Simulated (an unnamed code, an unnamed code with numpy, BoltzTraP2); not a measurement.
The electron mobility against temperature computed for GaN, space group Fm-3m.

Level of theory: DFT LDA, scalar-relativistic, plane waves, PAW, in the unnamed code with numpy post-processing. Settings: masses from DFT LDA, scalar-relativistic, plane waves, PAW, coupling from DFT LDA, scalar-relativistic, plane waves, PAW, ε∞ 7.934, ε static 52.24, LO energy 81.49 meV, effective (Hellwarth-Biaggio B), longitudinal modulus 486.2 GPa, potential reference electrostatic potential at the nuclei, electron DOS mass 0.252 m_e, one valley and band, electron conductivity mass 0.23 m_e, electron valleys or bands 3, hole DOS mass 1.1 m_e, one valley and band, hole conductivity mass 0.631 m_e, hole valleys or bands 12. The continuum model cannot tell whether a carrier traps itself on a few atoms, as holes do in many halides and oxides. Semilocal functionals usually give gaps that are too small, and light masses that are too light along with them. Spin–orbit coupling is left out, which can shift and split bands of the heavier elements.

Polar modes alone. Table of electron mobility, Hellwarth polaron by temperature:

```csv
temperature (K),"electron mobility, Hellwarth polaron (cm²/Vs)"
100,73700
150,4560
200,1210
300,342
400,188
500,132
700,87.6
```

What does this show?

More phonons scatter more, so the phonon-limited mobility falls as the temperature rises. The electron mobility, Hellwarth polaron is 342 cm²/Vs at 300 K.

Measured cost of this study's runs, whether or not they are used above (GaN, 2 atoms), all on 2 threads of Intel Xeon 6975P-C (Granite Rapids), shared host:

| program | run | level | k-mesh | cutoff | dense mesh | runs | wall time |
| --- | --- | --- | --- | --- | --- | --- | --- |
| unnamed code | SCF | LDA | 8×8×8 | 420 eV | – | 1 | 0.33 s |
| unnamed code | cell relaxation | LDA | 8×8×8 to 14×14×14 | 420 eV | – | 5 | 1.1 to 1.7 s each |
| unnamed code | SCF, dense-mesh levels and bands, from a saved state | LDA | 14×14×14 | 420 eV | 24×24×24 | 1 | 1.9 s |
| unnamed code | SCF and states at listed k-points, from a saved state | LDA | 14×14×14 | 420 eV | – | 3 | 0.75 to 0.97 s each |
| BoltzTraP2 | BoltzTraP2 interpolation and integration | LDA | – | – | 24×24×24 | 1 | 5.7 s |
| unnamed code | SCF and states at listed k-points | LDA | 10×10×10 | 420 eV | – | 6 | 0.48 to 0.91 s each |
| unnamed code | DFPT phonons | LDA | 14×14×14 | 420 eV | – | 1 | 25 s |
| unnamed code | SCF | r2SCAN | 14×14×14 | 500 eV | – | 1 | 1.4 s |
| unnamed code | SCF, dense-mesh levels and bands, from a saved state | r2SCAN | 14×14×14 | 500 eV | 24×24×24 | 1 | 2.9 s |
| unnamed code | SCF and states at listed k-points, from a saved state | r2SCAN | 14×14×14 | 500 eV | – | 3 | 1 to 1.4 s each |
| BoltzTraP2 | BoltzTraP2 interpolation and integration | r2SCAN | – | – | 24×24×24 | 1 | 6 s |
| unnamed code | SCF | BLYP | 14×14×14 | 420 eV | – | 1 | 0.7 s |
| unnamed code | SCF, dense-mesh levels and bands, from a saved state | BLYP | 14×14×14 | 420 eV | 24×24×24 | 1 | 1.8 s |
| unnamed code | SCF and states at listed k-points, from a saved state | BLYP | 14×14×14 | 420 eV | – | 3 | 0.67 to 0.87 s each |

[Launcher and loader lines and one remark on files are left out of these logs.]

[Logs are printed without paths, hosts, clocks, repeated set-up lines and the standing remarks that a program may print on its own settings, such as how far it seeks lower states.]

[Hosts, paths, dates, database ids (printed as entryN), source tags and the programs' standing remarks are cut or masked in the printed files.]
